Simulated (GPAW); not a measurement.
# ZnS (F-43m): the S K absorption edge, part 2 of 3

How does the S K edge of ZnS (F-43m) move when the bonds are compressed or stretched?

GPAW 26.7.0; X-ray absorption from dipole matrix elements to empty bands, plane-wave PAW LDA.

So far. Step 2 (The field without a hole): The mesh shows a gap of 1.86 eV, so the hole is first treated in a charged cell, without the excited electron.

The database entry behind the starting cell differs from later determinations by our own check (about 0.1 % short), so it need not match the best structure at ambient conditions.

## (4) Spectrum with FCH, S atom 2

The holes are 5.4 Å apart. In GPAW the data set carries the hole's charge, so charge=0 means a charged cell and charge=-1 a neutral one. The excited electron is left out and a uniform background balances the charge. After the field has converged, empty bands are computed with the density fixed and the dipole matrix elements are summed.

The absorber has 4 Zn at 2.34 Å (tetrahedral, site symmetry -43m).

Contents of xas.py:

```python
import numpy as np
from ase import Atoms
from ase.parallel import parprint, paropen
from gpaw import GPAW, PW, FermiDirac, Mixer, MixerDif, setup_paths
from gpaw.test import gen
setup_paths.insert(0, '.')
gen('S', name='fch1s', xcname='LDA', corehole=(1, 0, 1), write_xml=True)
from gpaw.mpi import world
world.barrier()

atoms = Atoms('Zn4S4',
    cell=[[0, -5.404, 0],
     [-5.404, 0, 0],
     [0, 0, -5.404]],
    scaled_positions=[[0.25, 0.25, 0.25],
     [0.75, 0.25, 0.75],
     [0.25, 0.75, 0.75],
     [0.75, 0.75, 0.25],
     [0, 0, 0],
     [0.5, 0, 0.5],
     [0, 0.5, 0.5],
     [0.5, 0.5, 0]],
    pbc=True)
atoms.calc = calc = GPAW(legacy_gpaw=True, mode=PW(430, force_complex_dtype=True), xc='LDA', setups={4: 'fch1s'},
    kpts={'size': (3, 3, 3), 'gamma': True}, occupations=FermiDirac(0.02),
    charge=0, mixer=Mixer(0.1, 5, 50), maxiter=150,
    convergence={'density': 0.0001, 'eigenstates': 1e-6}, txt='scf.txt')
energy = atoms.get_potential_energy() + calc.get_reference_energy()
ef = calc.get_fermi_level()
out = dict(energy=energy, fermi=ef, forces=atoms.get_forces().tolist())
parprint(f'all-electron energy {energy:.4f} eV, Fermi level {ef:.4f} eV')
ev = np.array([[calc.get_eigenvalues(k, s) for k in range(len(calc.get_ibz_k_points()))] for s in range(calc.get_number_of_spins())])
out['homo'], out['lumo'], out['counts'] = ev[ev < ef].max(), ev[ev > ef].min(), sorted(set((ev < ef).sum((0, 2)).tolist()))
out['filled'] = (ev[:, 0] < ef).sum(1).tolist()

from ase.units import Ha
from gpaw.xas import dipole_matrix_elements
nb = int(calc.get_number_of_electrons() / 2) + 97
top, nb = nb, nb + 8 + nb // 12
nscf = calc.fixed_density(kpts={'size': (5, 5, 5), 'gamma': True}, nbands=nb,
    convergence={'bands': top, 'eigenstates': 5e-3}, maxiter=60, txt='nscf.txt')
cell = atoms.cell.array
ops = [cell.T @ U.T @ np.linalg.inv(cell.T) for U in nscf.wfs.kd.symmetry.op_scc]
filled = [36]  # bands filled in the ground state, by spin
E = np.arange(-6, 34, 0.1)
fwhm = np.interp(E, [4, 25], [0.9, 3.5])
Y, X, zero, highest = 0, 0, 1e9, 1e9
for spin in range(nscf.get_number_of_spins()):
    wfs = nscf.wfs
    mine = wfs.bd.get_slice()  # this rank's bands
    A = dipole_matrix_elements(wfs.setups[4])
    eps = np.zeros((wfs.kd.nibzkpts, nb))
    d = np.zeros((3, A.shape[1], wfs.kd.nibzkpts, nb), complex)
    for kpt in wfs.kpt_u:
        if kpt.s == spin and 4 in kpt.P_ani:
            eps[kpt.k, mine] = kpt.eps_n * Ha
            d[:, :, kpt.k, mine] = (kpt.weight * wfs.nspins / 2) ** 0.5 * np.inner(A, kpt.P_ani[4])
    world.sum(eps)
    world.sum(d)
    T = np.einsum('amkn,bmkn->abkn', d, d.conj()).real
    T = sum(np.einsum('ai,ijkn,bj->abkn', R, T, R) for R in ops) / len(ops)
    empty = np.ones_like(eps, bool) & (np.arange(nb) >= filled[spin])
    zero, highest = min(zero, eps[empty].min()), min(highest, eps[:, top - 1].min())
    lines = [(eps, T, empty)] if spin == 0 else lines + [(eps, T, empty)]
for eps, T, empty in lines:
    f = np.einsum('aakn->akn', T).reshape(3, -1)
    x = eps.ravel() - zero
    w = np.interp(x, E, fwhm) / 2.35482
    g = np.exp(-0.5 * ((E[:, None] - x) / w) ** 2) / (w * (2 * np.pi) ** 0.5)
    Y = Y + (f * empty.ravel()) @ g.T
    X = X + (f * ~empty.ravel()) @ g.T
out.update(E=E.round(2).tolist(), xas=Y.tolist(), xes=X.tolist(), zero=zero, valid=highest - zero, nk=len(eps), nb=nb)
for i in range(0, len(E), 10):
    parprint(f'{E[i]:7.2f}', *(f'{v:10.3e}' for v in Y[:, i]))
import json
with paropen('out.json', 'w') as f:
    json.dump(out, f)
```

Launch:

```bash
$ OMP_NUM_THREADS=1 mpirun -n 4 gpaw python xas.py
```

Numbers of over 12 decimals in the logs are rounded to 6 here.

The program printed:

```text
Input parameters:
  convergence: {density: 0.0001,
                eigenstates: 1e-06}
  kpts: {gamma: True,
         size: (3, 3, 3)}
  maxiter: 150
  mixer: {backend: pulay,
          beta: 0.1,
          method: separate,
          nmaxold: 5,
          weight: 50}
  mode: {ecut: 430.0,
         force_complex_dtype: True,
         name: pw}
  occupations: {fixmagmom: False,
                name: fermi-dirac,
                width: 0.02}
  setups: {4: fch1s}

Initialize ...

[... PAW data sets ...]

Reference energy: -235964.912723  # eV

Spin-paired calculation

[... convergence settings ...]
Symmetries present (total): 24
  [... symmetry matrices ...]

27 k-points: 3 x 3 x 3 Monkhorst-Pack grid
4 k-points in the irreducible part of the Brillouin zone
       k-points in crystal coordinates                weights
   0:     0.00000000    0.00000000    0.00000000          1/27
   1:     0.33333333    0.00000000    0.00000000          6/27
   2:     0.33333333    0.33333333    0.00000000         12/27
   3:     0.33333333    0.33333333    0.33333333          8/27

Wave functions: Plane wave expansion
  Cutoff energy: 430.000 eV
  Number of coefficients (min, max): 3174, 3217
  Pulay-stress correction: 0.000000 eV/Ang^3 (de/decut=0.000000)
  Using FFTW library
  Wavefunction extrapolation:
    Improved wavefunction reuse through dual PAW basis

Occupation numbers: Fermi-Dirac:
  width: 0.0200  # eV

Eigensolver
   Davidson(niter=2)

Densities:
  Coarse grid: 27*27*27 grid
  Fine grid: 54*54*54 grid
  Total Charge: 1.000000

Density mixing:
  Method: separate
  Backend: pulay
  Linear mixing parameter: 0.1
  old densities: 5
  Width of damping distribution: 1.1
  Damping of long wavelength oscillations: 50

[... Hamiltonian set-up ...]
Number of atoms: 8
Number of atomic orbitals: 52
Number of bands in calculation: 48
Number of valence electrons: 72
Bands to converge: occupied

... initialized

Initializing position-dependent things.

Density initialized from atomic densities
Creating initial wave functions:
  48 bands from LCAO basis set

                    S
           S
                Zn
             S
       Zn
                  S
         Zn
              Zn

Atomic positions and initial magnetic moments

Positions:
   0 Zn    -1.351000   -1.351000   -1.351000    ( 0.0000,  0.0000,  0.0000)
   1 Zn    -1.351000   -4.053000   -4.053000    ( 0.0000,  0.0000,  0.0000)
   2 Zn    -4.053000   -1.351000   -4.053000    ( 0.0000,  0.0000,  0.0000)
   3 Zn    -4.053000   -4.053000   -1.351000    ( 0.0000,  0.0000,  0.0000)
   4 S      0.000000    0.000000    0.000000    ( 0.0000,  0.0000,  0.0000)
   5 S      0.000000   -2.702000   -2.702000    ( 0.0000,  0.0000,  0.0000)
   6 S     -2.702000    0.000000   -2.702000    ( 0.0000,  0.0000,  0.0000)
   7 S     -2.702000   -2.702000    0.000000    ( 0.0000,  0.0000,  0.0000)

Unit cell:
           periodic     x           y           z      points  spacing
  1. axis:    yes    0.000000   -5.404000    0.000000    27     0.2001
  2. axis:    yes   -5.404000    0.000000    0.000000    27     0.2001
  3. axis:    yes    0.000000    0.000000   -5.404000    27     0.2001

  Lengths:   5.404000   5.404000   5.404000
  Angles:   90.000000  90.000000  90.000000

Effective grid spacing dv^(1/3) = 0.2001

iter:   1   -50.952298
iter:   2   -50.466106   -0.15  -1.22
iter:   3   -48.971019   -1.00  -1.27
iter:   4   -48.988105   -1.77  -1.49
iter:   5   -49.049363   -1.83  -1.54
iter:   6   -48.912017   -2.47  -2.17
iter:   7   -48.916304   -2.24  -2.38
iter:   8   -48.906860c  -3.67  -2.64
iter:   9   -48.926353c  -2.29  -2.89
iter:  10   -48.900755c  -2.73  -2.65
iter:  11   -48.900353c  -4.51  -3.35
iter:  12   -48.900611c  -4.47  -3.57
iter:  13   -48.900906c  -3.94  -3.53
iter:  14   -48.900349c  -4.68  -3.46
iter:  15   -48.900341c  -5.44  -3.99
iter:  16   -48.900387c  -5.55  -4.03c
iter:  17   -48.900345c  -5.90  -3.98
iter:  18   -48.900340c  -5.95  -4.26c
iter:  19   -48.900340c  -6.92c -4.66c

Converged after 19 iterations.

Dipole moment: (-0.000000, 0.000000, -0.000000) |e|*Ang

Energy contributions relative to reference atoms: (reference = -235964.912723)

Kinetic:        +14.815930
Potential:      -27.853217
External:        +0.000000
XC:             -35.621338
Entropy (-ST):   -0.000000
Local:           -0.241716
SIC:             +0.000000
--------------------------
Free energy:    -48.900340
Extrapolated:   -48.900340

Showing only first 2 kpts
 Kpt  Band  Eigenvalues  Occupancy
  0    34      3.17480    2.00000
  0    35      3.17480    2.00000
  0    36      4.88629    0.00000
  0    37      6.73002    0.00000

  1    34      2.64870    2.00000
  1    35      2.64870    2.00000
  1    36      6.43141    0.00000
[...]
Fermi level: 3.86568

Gap: 1.711 eV
Transition (v -> c):
  (s=0, k=0, n=35, [0.00, 0.00, 0.00]) -> (s=0, k=0, n=36, [0.00, 0.00, 0.00])
No difference between direct/indirect transitions

Forces in eV/Ang:
  0 Zn   -0.72924   -0.72924   -0.72924
  1 Zn   -0.72924    0.72924    0.72924
  2 Zn    0.72924   -0.72924    0.72924
  3 Zn    0.72924    0.72924   -0.72924
  4 S     0.00000    0.00000    0.00000
  5 S     0.00000    0.00000    0.00000
  6 S     0.00000    0.00000    0.00000
  7 S     0.00000    0.00000    0.00000
Scalar-relativistic atomic LDA calculation for S (Sulfur, Z=16)
Core hole in 1s state (1s occupation: 1.0)
450 radial gridpoints.
|------------------------------------------------|
|------------------------------------------------|
[... the atom generator's iteration count ...]

Energy contributions:
-------------------------
Kinetic:     +307.027779
XC:           -20.036781
Potential:   -593.463960
-------------------------
Total:       -306.472962

state      eigenvalue         ekin         rmax
-----------------------------------------------
1s^1.0 :   -94.587655   125.271961        0.063
2s^2.0 :    -9.346963    20.537295        0.374
2p^6.0 :    -7.528664    20.376522        0.303
3s^2.0 :    -1.141348     3.532854        1.290
3p^4.0 :    -0.722112     2.839097        1.384
-----------------------------------------------
(units: Bohr and Hartree)

Generating PAW setup
Kinetic energy of the core from tauc = 289.375410
Cutoffs:
rc(s)=1.840
rc(p)=1.850
rc(d)=1.700
rc(vbar)=1.720
rc(comp)=1.430
rc(nct)=1.850

Kinetic energy of the core states: 288.605682
Charge: 1.0
Core electrons: 9.0
Valence electrons: 6.0
Pseudo-core charge: 0.024693
Shape function alpha=4.890
Pseudo-electron charge 6.344591
state    eigenvalue         norm
--------------------------------
3s(2) :    -1.141348     1.235204
*s    :    -0.141348
3p(4) :    -0.722112     0.962372
*p    :     0.277888
*d    :     0.000000
--------------------------------

Diagonalizing with gridspacing h=0.050

state   all-electron     PAW
-------------------------------
3s:      -1.141348    -1.142157
3p:      -0.722112    -0.722797
*d:                   -0.153507
*f:                   -0.016109
-------------------------------
all-electron energy -236013.8131 eV, Fermi level 3.8657 eV
[...]
31.00  2.346e-06  2.346e-06  2.346e-06
  32.00  2.121e-06  2.121e-06  2.121e-06
  33.00  2.158e-06  2.158e-06  2.158e-06
```

It took 25 s on 4 MPI ranks of Arm Neoverse V2, shared host; peak memory 0.25 GiB; 1.7 min of CPU time.

The S K spectrum, S atom 2, full core hole (charged cell) (energy from the lowest empty level; intensity scaled to a mean of 1 over the first 20 eV):

| E (eV) | intensity |
| --- | --- |
| -2.0 | 0.00 |
| -1.5 | 0.00 |
| -1.0 | 0.00 |
| -0.5 | 0.00 |
| 0.0 | 0.01 |
| 0.5 | 0.07 |
| 1.0 | 0.24 |
| 1.5 | 0.65 |
| 2.0 | 1.33 |
| 2.5 | 1.78 |
| 3.0 | 1.95 |
| 3.5 | 1.69 |
| 4.0 | 1.73 |
| 4.5 | 1.59 |
| 5.0 | 1.10 |
| 5.5 | 1.21 |
| 6.0 | 1.52 |
| 6.5 | 1.62 |
| 7.0 | 1.54 |
| 7.5 | 1.44 |
| 8.0 | 1.24 |
| 8.5 | 0.96 |
| 9.0 | 0.82 |
| 9.5 | 0.74 |
| 10.0 | 0.59 |
| 10.5 | 0.47 |
| 11.0 | 0.45 |
| 11.5 | 0.50 |
| 12.0 | 0.60 |
| 12.5 | 0.73 |
| 13.0 | 0.87 |
| 13.5 | 0.99 |
| 14.0 | 1.05 |
| 14.5 | 1.08 |
| 15.0 | 1.10 |
| 15.5 | 1.12 |
| 16.0 | 1.12 |
| 16.5 | 1.08 |
| 17.0 | 0.99 |
| 17.5 | 0.86 |
| 18.0 | 0.75 |
| 18.5 | 0.68 |
| 19.0 | 0.65 |
| 19.5 | 0.65 |
| 20.0 | 0.65 |
| 20.5 | 0.66 |
| 21.0 | 0.68 |
| 21.5 | 0.69 |
| 22.0 | 0.70 |
| 22.5 | 0.70 |
| 23.0 | 0.70 |
| 23.5 | 0.70 |
| 24.0 | 0.70 |
| 24.5 | 0.71 |
| 25.0 | 0.74 |
| 25.5 | 0.80 |
| 26.0 | 0.88 |
| 26.5 | 0.98 |
| 27.0 | 1.07 |
| 27.5 | 1.14 |
| 28.0 | 1.18 |
| 28.5 | 1.18 |
| 29.0 | 1.15 |
| 29.5 | 1.10 |
| 30.0 | 1.02 |
| 30.5 | 0.95 |
| 31.0 | 0.88 |
| 31.5 | 0.82 |

Main maxima below 24 eV (height): 2.9 eV (1.97), 4.1 eV (1.74), 6.5 eV (1.62) and 15.8 eV (1.12). A K edge sees empty p states on the absorber.

The hole costs E(hole) − E(ground) = 2469.09 eV, and the lowest empty level of the hole cell on the spectrum's mesh lies at 4.89 eV, which puts the zero at 2473.98 eV. One term is added: -16.82 eV, since the hole is spin-paired here and a spin-polarised one costs that much less in the free atom (computed apart). The photon energy is then 2457.16 eV. The functional and the charged cell's background leave an error in such absolute values: in the free atom LDA prices this hole 9.1 eV below PBE (computed apart), and PBE is itself good to a few eV.

## (5) Supercell without a hole, the energy reference

The cell changes for the next run, so it gets a reference energy of its own.

The cell differs from the one that the last finished run ended in (a 5.404 → 5.294 Å, b 5.404 → 5.294 Å, c 5.404 → 5.294 Å).

Contents of scf.py:

```python
import numpy as np
from ase import Atoms
from ase.parallel import parprint, paropen
from gpaw import GPAW, PW, FermiDirac, Mixer, MixerDif, setup_paths
from gpaw.test import gen
setup_paths.insert(0, '.')
gen('S', name='nch1s', xcname='LDA', corehole=(1, 0, 0), write_xml=True)
from gpaw.mpi import world
world.barrier()

atoms = Atoms('Zn4S4',
    cell=[[0, -5.29368333, 0],
     [-5.29368333, 0, 0],
     [0, 0, -5.29368333]],
    scaled_positions=[[0.25, 0.25, 0.25],
     [0.75, 0.25, 0.75],
     [0.25, 0.75, 0.75],
     [0.75, 0.75, 0.25],
     [0, 0, 0],
     [0.5, 0, 0.5],
     [0, 0.5, 0.5],
     [0.5, 0.5, 0]],
    pbc=True)
atoms.calc = calc = GPAW(legacy_gpaw=True, mode=PW(430, force_complex_dtype=True), xc='LDA', setups={4: 'nch1s'},
    kpts={'size': (3, 3, 3), 'gamma': True}, occupations=FermiDirac(0.02),
    charge=0, mixer=Mixer(0.1, 5, 50), maxiter=150,
    convergence={'density': 0.0001, 'eigenstates': 1e-6}, txt='scf.txt')
energy = atoms.get_potential_energy() + calc.get_reference_energy()
ef = calc.get_fermi_level()
out = dict(energy=energy, fermi=ef, forces=atoms.get_forces().tolist())
parprint(f'all-electron energy {energy:.4f} eV, Fermi level {ef:.4f} eV')
ev = np.array([[calc.get_eigenvalues(k, s) for k in range(len(calc.get_ibz_k_points()))] for s in range(calc.get_number_of_spins())])
out['homo'], out['lumo'], out['counts'] = ev[ev < ef].max(), ev[ev > ef].min(), sorted(set((ev < ef).sum((0, 2)).tolist()))
out['filled'] = (ev[:, 0] < ef).sum(1).tolist()
import json
with paropen('out.json', 'w') as f:
    json.dump(out, f)
```

Launch:

```bash
$ OMP_NUM_THREADS=1 mpirun -n 4 gpaw python scf.py
```

The program printed:

```text
Input parameters:
  convergence: {density: 0.0001,
                eigenstates: 1e-06}
  kpts: {gamma: True,
         size: (3, 3, 3)}
  maxiter: 150
  mixer: {backend: pulay,
          beta: 0.1,
          method: separate,
          nmaxold: 5,
          weight: 50}
  mode: {ecut: 430.0,
         force_complex_dtype: True,
         name: pw}
  occupations: {fixmagmom: False,
                name: fermi-dirac,
[...]
3s(2) :    -0.634959     1.191395
*s    :     0.365041
3p(4) :    -0.261139     0.997058
*p    :     0.738861
*d    :     0.000000
--------------------------------

Diagonalizing with gridspacing h=0.050

state   all-electron     PAW
-------------------------------
3s:      -0.634959    -0.635587
3p:      -0.261139    -0.261554
*d:                    0.043150
*f:                    0.074695
-------------------------------
all-electron energy -238483.0632 eV, Fermi level 4.9113 eV
[key lines of the parts left out:]
Converged after 16 iterations.
Dipole moment: (0.000000, 0.000000, 0.000000) |e|*Ang
Free energy:    -33.120654
Fermi level: 4.91128
```

Elapsed: 6.1 s, on 4 MPI ranks; peak memory 0.21 GiB.

Reference energy: -238483.063 eV with the cores included.

## (6) Spectrum with FCH, S atom 2

Shorter bonds are expected to push antibonding states and scattering resonances up, and longer ones down; the cell is scaled to test that.

Changed against the first core-hole run: volume scale from 1 to 0.94.

xas.py: that of step 4 with these lines changed.

```diff
@@ -11,5 +11,5 @@
 atoms = Atoms('Zn4S4',
-    cell=[[0, -5.404, 0],
-     [-5.404, 0, 0],
-     [0, 0, -5.404]],
+    cell=[[0, -5.29368333, 0],
+     [-5.29368333, 0, 0],
+     [0, 0, -5.29368333]],
     scaled_positions=[[0.25, 0.25, 0.25],
@@ -37,3 +37,3 @@
 from gpaw.xas import dipole_matrix_elements
-nb = int(calc.get_number_of_electrons() / 2) + 97
+nb = int(calc.get_number_of_electrons() / 2) + 91
 top, nb = nb, nb + 8 + nb // 12
```

Launch:

```bash
$ OMP_NUM_THREADS=1 mpirun -n 4 gpaw python xas.py
```

The program printed:

```text
Input parameters:
  convergence: {density: 0.0001,
                eigenstates: 1e-06}
  kpts: {gamma: True,
         size: (3, 3, 3)}
  maxiter: 150
  mixer: {backend: pulay,
          beta: 0.1,
          method: separate,
          nmaxold: 5,
          weight: 50}
  mode: {ecut: 430.0,
         force_complex_dtype: True,
         name: pw}
  occupations: {fixmagmom: False,
                name: fermi-dirac,
[...]
*p    :     0.277888
*d    :     0.000000
--------------------------------

Diagonalizing with gridspacing h=0.050

state   all-electron     PAW
-------------------------------
3s:      -1.141348    -1.142157
3p:      -0.722112    -0.722797
*d:                   -0.153507
*f:                   -0.016109
-------------------------------
all-electron energy -236014.5309 eV, Fermi level 4.6171 eV
[...]
32.00  2.310e-06  2.310e-06  2.310e-06
  33.00  2.068e-06  2.068e-06  2.068e-06
[key lines of the parts left out:]
Converged after 17 iterations.
Dipole moment: (0.000000, 0.000000, 0.000000) |e|*Ang
Free energy:    -49.618159
Fermi level: 4.61713
```

The job ended after 23 s (4 MPI ranks; peak memory 0.24 GiB).

```csv
E (eV),first run,this run
-2.0,0.00,0.00
-1.0,0.00,0.00
0.0,0.01,0.01
1.0,0.24,0.26
2.0,1.33,1.37
3.0,1.95,1.74
4.0,1.73,1.95
5.0,1.10,1.02
6.0,1.52,1.50
7.0,1.54,1.54
8.0,1.24,1.18
9.0,0.82,0.82
10.0,0.59,0.63
11.0,0.45,0.49
12.0,0.60,0.61
13.0,0.87,0.85
14.0,1.05,1.03
15.0,1.10,1.06
16.0,1.12,1.08
17.0,0.99,1.03
18.0,0.75,0.82
19.0,0.65,0.66
20.0,0.65,0.63
21.0,0.68,0.64
22.0,0.70,0.66
23.0,0.70,0.68
24.0,0.70,0.67
25.0,0.74,0.66
26.0,0.88,0.73
27.0,1.07,0.90
28.0,1.18,1.10
29.0,1.15,1.20
30.0,1.02,1.15
31.0,0.88,1.01
```

The scaled spectrum changes by 5 % r.m.s. Another feature, at 4.0 eV (1.95), becomes the highest below 16 eV; the one at 2.9 eV (1.97) is now at 2.7 eV (1.81).

The photon energy of the zero moves by +0.34 eV.

## (7) Supercell without a hole, the energy reference

The cell changes for the next run, so it gets a reference energy of its own.

The cell differs from the one that the last finished run ended in (a 5.294 → 5.349 Å, b 5.294 → 5.349 Å, c 5.294 → 5.349 Å).

scf.py: that of step 5 with these lines changed.

```diff
@@ -11,5 +11,5 @@
 atoms = Atoms('Zn4S4',
-    cell=[[0, -5.29368333, 0],
-     [-5.29368333, 0, 0],
-     [0, 0, -5.29368333]],
+    cell=[[0, -5.34941041, 0],
+     [-5.34941041, 0, 0],
+     [0, 0, -5.34941041]],
     scaled_positions=[[0.25, 0.25, 0.25],
```

Launch:

```bash
$ OMP_NUM_THREADS=1 mpirun -n 4 gpaw python scf.py
```

The program printed:

```text
Input parameters:
  convergence: {density: 0.0001,
                eigenstates: 1e-06}
  kpts: {gamma: True,
         size: (3, 3, 3)}
  maxiter: 150
  mixer: {backend: pulay,
          beta: 0.1,
          method: separate,
          nmaxold: 5,
          weight: 50}
  mode: {ecut: 430.0,
         force_complex_dtype: True,
         name: pw}
  occupations: {fixmagmom: False,
                name: fermi-dirac,
[...]
3s(2) :    -0.634959     1.191395
*s    :     0.365041
3p(4) :    -0.261139     0.997058
*p    :     0.738861
*d    :     0.000000
--------------------------------

Diagonalizing with gridspacing h=0.050

state   all-electron     PAW
-------------------------------
3s:      -0.634959    -0.635587
3p:      -0.261139    -0.261554
*d:                    0.043150
*f:                    0.074695
-------------------------------
all-electron energy -238483.0186 eV, Fermi level 4.4861 eV
[key lines of the parts left out:]
Converged after 18 iterations.
Dipole moment: (-0.000000, 0.000000, 0.000000) |e|*Ang
Free energy:    -33.076030
Fermi level: 4.48609
```

The job ended after 6.7 s (4 MPI ranks; peak memory 0.21 GiB; 26 s of CPU time).

Reference energy: -238483.019 eV with the cores included.

[end of part 2 of 3]

[Banner, clock and machine lines of the logs are left out without a mark of their own.]

[Logs are printed without paths, hosts, clocks, repeated set-up lines and the standing remarks that a program may print on its own settings, such as how far it seeks lower states.]

[Hosts, paths, dates, database ids (printed as entryN), source tags and the programs' standing remarks are cut or masked in the printed files.]

[Lists of maxima count a maximum above −3 eV only where it reaches 4 % of the highest in the window and stands out from its surroundings by 2 % of it (1.5 % where it reaches 55 %); shoulders and weaker maxima are passed over, and of the rest the first, up to two pre-edge ones and the few strongest are named.]
